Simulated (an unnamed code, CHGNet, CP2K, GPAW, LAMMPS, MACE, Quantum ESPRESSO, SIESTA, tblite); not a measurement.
# Forces in glassy 63SiO2-14B2O3-11Na2O-11CaO (mol %) (111 atoms), program by program

Aim: forces, pressure and gap of glassy 63SiO2-14B2O3-11Na2O-11CaO (mol %) (111 atoms) at one geometry, from other programs and methods, against plane-wave PBE.

Results are calculated, not measured.

## Step 1: The structure

The cell holds 111 atoms (22 Si, 10 B, 8 Na, 4 Ca and 67 O), with edges of 11.25, 11.25 and 11.25 Å. Recipe: 111 atoms (22 Si, 10 B, 8 Na, 4 Ca, 67 O) placed at random at 2.33 g/cm³, melted at 3000 K for 20 ps at fixed volume with the Buckingham and Coulomb pair potential of Guillot and Sator (Geochim. Cosmochim. Acta 71, 1249 (2007)) with the boron terms of Wang et al. (J. Non-Cryst. Solids 498, 294 (2018)). Quenched from 3000 K to 300 K at 30 K/ps and fixed volume, held 10 ps at zero pressure. The density is 2.50 g/cm³.

## Step 2: The reference input

Quantum ESPRESSO 7.5: Kohn-Sham DFT, PBE, SSSP efficiency 1.3.0 pseudopotentials, plane waves. Its input, pw.in:

```
&control
  calculation = 'scf'
  pseudo_dir = './pseudo'
  outdir = './tmp'
  disk_io = 'none'
  tprnfor = .true.
  tstress = .true.
/
&system
  ibrav = 0
  nat = 111
  ntyp = 5
  ecutwfc = 60
  ecutrho = 480
  nosym = .true.
  occupations = 'smearing'
  smearing = 'fd'
  degauss = 0.003675
/
&electrons
  conv_thr = 5.5e-07
  electron_maxstep = 100
  mixing_beta = 0.4
  mixing_mode = 'plain'
  diagonalization = 'david'
/
ATOMIC_SPECIES
Si 28.085 Si.upf
B 10.810 B.upf
Na 22.990 Na.upf
Ca 40.078 Ca.upf
O 15.999 O.upf
CELL_PARAMETERS angstrom
11.24538 0.00000 0.00000
0.00000 11.24538 0.00000
0.00000 0.00000 11.24538
ATOMIC_POSITIONS crystal
Si 0.10580 0.39661 0.74610
Si 0.54800 0.17660 0.11443
Si 0.86451 0.31643 0.33032
Si 0.28312 0.15957 0.01654
[... 105 atom lines left out ...]
O 0.52972 0.62071 0.90521
O 0.93475 0.85294 0.81914
K_POINTS gamma
```

```console
$ OMP_NUM_THREADS=1 mpirun -np 4 pw.x -in pw.in > output.txt
```

The job ended after 7.9 min (4 MPI ranks of Arm Neoverse N1, shared host; peak memory 4.7 GiB).

It converged with an r.m.s. force component of 1.1 eV/Å and a pressure of -1.5 GPa.

Its highest filled and lowest empty levels lie 2.20 eV apart on its k-points.

## Step 3: The other programs

- CHGNet: machine-learned potential, published weights.
- CP2K 2026.2: Gaussian basis with GTH pseudopotentials and a plane-wave density; labels give functional, basis (MOLOPT sets; SR short-range, UZH the newer set with its own potentials), grid cutoff/relative cutoff and solver (OT: orbital transformation; TRS4, TC2, SIGN: linear-scaling purification with its sparsity filter), or its built-in tight binding.
- GPAW 26.7.0: PAW with atomic orbitals (LCAO), plane waves or a real-space grid of spacing h.
- MACE: machine-learned potential, published weights.
- Quantum ESPRESSO 7.5: plane waves; labels (QE) give functional, pseudopotential set and cutoffs of waves/density.
- SIESTA 5.4.2: numerical atomic orbitals, whose automatically made sets are far from complete, with PseudoDojo norm-conserving potentials that we converted to its format (checked against plane waves on the same files for H, C, O, Si, Ge and Ca alone); labels give functional, basis size, energy shift and mesh cutoff.
- tblite 0.8.0: extended tight binding, driven from Python.

All use the same cell and atoms, and the electronic-structure runs the same k-mesh.

## Step 4: All runs compared

Differences are against the reference: forces as r.m.s. over components, share as that over the reference's r.m.s. force, slope as the fitted ratio of a run's forces to the reference's.

```
                                                                      run  Δ force, r.m.s. (meV/Å)  share (%)  slope  Δ pressure (GPa)  Δ gap (eV)  cores  CPU time  memory (GiB)
                                                                reference                        -          -      -                 -           -      4    32 min           4.7
                                                   CHGNet 0.3.0 potential                      235       20.5  0.892             0.379           -      1         -             -
                           CP2K PBE, DZVP-UZH, 800/50 Ry, diagonalisation                      136       11.9  1.040             0.625      -0.125      4         -             -
CP2K PBE, SZV-MOLOPT-SR, 800/50 Ry, TRS4 filter 1e-03, SCF 1e-04 (coarse)                      907       79.2  1.190              21.9           -      2         -             -
CP2K PBE, SZV-MOLOPT-SR, 800/50 Ry, TRS4 filter 1e-04, SCF 1e-05 (coarse)                      900       78.6  1.185              21.0           -      2         -             -
CP2K PBE, SZV-MOLOPT-SR, 800/50 Ry, TRS4 filter 1e-06, SCF 1e-06 (coarse)                      904       78.9  1.183              21.1           -      2         -             -
             CP2K PBE, SZV-MOLOPT-SR, 800/50 Ry, diagonalisation (coarse)                      897       78.3  1.176              21.0       -1.14      2         -             -
                                             GPAW PBE, LCAO dzp, h 0.16 Å                      284       24.8  1.067                 -      -0.104      2         -             -
                                             GPAW PBE, LCAO dzp, h 0.18 Å                      285       24.9  1.068                 -      -0.106      2         -             -
                                          GPAW revPBE, LCAO dzp, h 0.18 Å                      317       27.6  1.085                 -      0.0477      2         -             -
                                              MACE MP-0b2 small potential                      239       20.9  0.879            0.0414           -      1         -             -
                                             MACE MP-0b3 medium potential                      218       19.0  0.892             0.327           -      1         -             -
                        QE PBE, sssp-1.3.0-efficiency, 25/200 Ry (coarse)                      113       9.87  0.993             -89.2      -0.173      2   8.1 min           1.3
                              SIESTA PBE, DZP, shift 0.01 Ry, mesh 500 Ry                      192       16.8  1.065              2.26      -0.313      4         -             -
                      SIESTA PBE, SZ, shift 0.01 Ry, mesh 500 Ry (coarse)                      939       82.0  1.171              17.8       -1.19      1         -             -
          SIESTA vdW-DF2, PBE potentials, DZP, shift 0.01 Ry, mesh 500 Ry                      263       23.0  1.058              5.53      -0.565      4         -             -
                                                          tblite GFN1-xTB                      508       44.3  0.778              3.08           -      1         -             -
                                                         tblite IPEA1-xTB                      633       55.3  0.752             -7.12           -      1         -             -
```

Rows marked coarse were listed beforehand as settings not expected to be converged; some can still land near the reference.

Runs without a result: CP2K GFN1-xTB, diagonalisation (not converged).

CPU time is summed over cores on shared hosts, so it is rough.

## Step 5: What came out

Forces lie from 9.9 % (QE PBE, sssp-1.3.0-efficiency, 25/200 Ry, coarse) to 82 % (SIESTA PBE, SZ, shift 0.01 Ry, mesh 500 Ry, coarse) of the reference's r.m.s. force of 1.1 eV/Å away from it. The PBE runs in local orbitals, coarse settings apart, differ by 12 % (CP2K PBE, DZVP-UZH, 800/50 Ry, diagonalisation) to 25 % (GPAW PBE, LCAO dzp, h 0.18 Å); basis, grid and potentials can all enter. Tight binding differs by 44 % (tblite GFN1-xTB) to 55 % (tblite IPEA1-xTB); it is another model, with fitted parameters of its own, and the xTB methods hold dispersion. Machine-learned potentials differ by 19 % (MACE MP-0b3 medium potential) to 21 % (MACE MP-0b2 small potential); they were trained on other programs' data.

Rows with another functional or a dispersion term differ by 23 % (SIESTA vdW-DF2, PBE potentials, DZP, shift 0.01 Ry, mesh 500 Ry) to 28 % (GPAW revPBE, LCAO dzp, h 0.18 Å), which mixes the change of model with differences of basis and potentials, some of them made for another functional. IPEA1-xTB was fitted to ionisation energies and electron affinities, not to forces or charges. Runs with settings chosen to be coarse differ by 9.9 % (QE PBE, sssp-1.3.0-efficiency, 25/200 Ry) to 82 % (SIESTA PBE, SZ, shift 0.01 Ry, mesh 500 Ry), their programs' other errors included. From GPAW PBE, LCAO dzp, h 0.18 Å to the finer GPAW PBE, LCAO dzp, h 0.16 Å the share goes from 24.9 to 24.8 %, so the grid isn't what parts these runs from the reference. Pressures at PBE, coarse settings apart, lie +0.62 to +2.26 GPa from the reference's. Gaps at PBE, coarse settings apart, lie -0.31 to -0.10 eV from the reference's. A pressure off by over 25 GPa (QE PBE, sssp-1.3.0-efficiency, 25/200 Ry) is no usable stress for this cell.

Caveats: Periodic xTB results under one method name differ between programs and library versions. The potentials hold different valence shells: 632 electrons in the reference, 616 in GPAW; this bears on differences. The reference's pressure holds the uncorrected Pulay stress of its 60 Ry basis, so small pressure differences may be the reference's own error. Machine-learned potentials mimic data converged in k, so the reference's own k-point error enters their differences. The quench rate of 30 K/ps is many orders above laboratory rates, so the cell is likely richer in defects and strain than a real sample. The network of bonds at the start is that of the classical potential that made the cell, and needn't be the one that DFT or experiment would give. The electronic-structure runs sample only Γ, in a cell whose shortest periodic width is 11 Å. Where levels are smeared, the DFT runs use Fermi–Dirac occupations at 580 K (0.05 eV), and energies are free energies. The reference's cutoffs and mesh weren't converged further here.

[Logs are printed without paths, hosts, clocks, repeated set-up lines and the standing remarks that a program may print on its own settings, such as how far it seeks lower states.]

[Hosts, paths, dates, database ids (printed as entryN), source tags and the programs' standing remarks are cut or masked in the printed files.]

[Cells were taken only where this reference lay near another plane-wave run.]
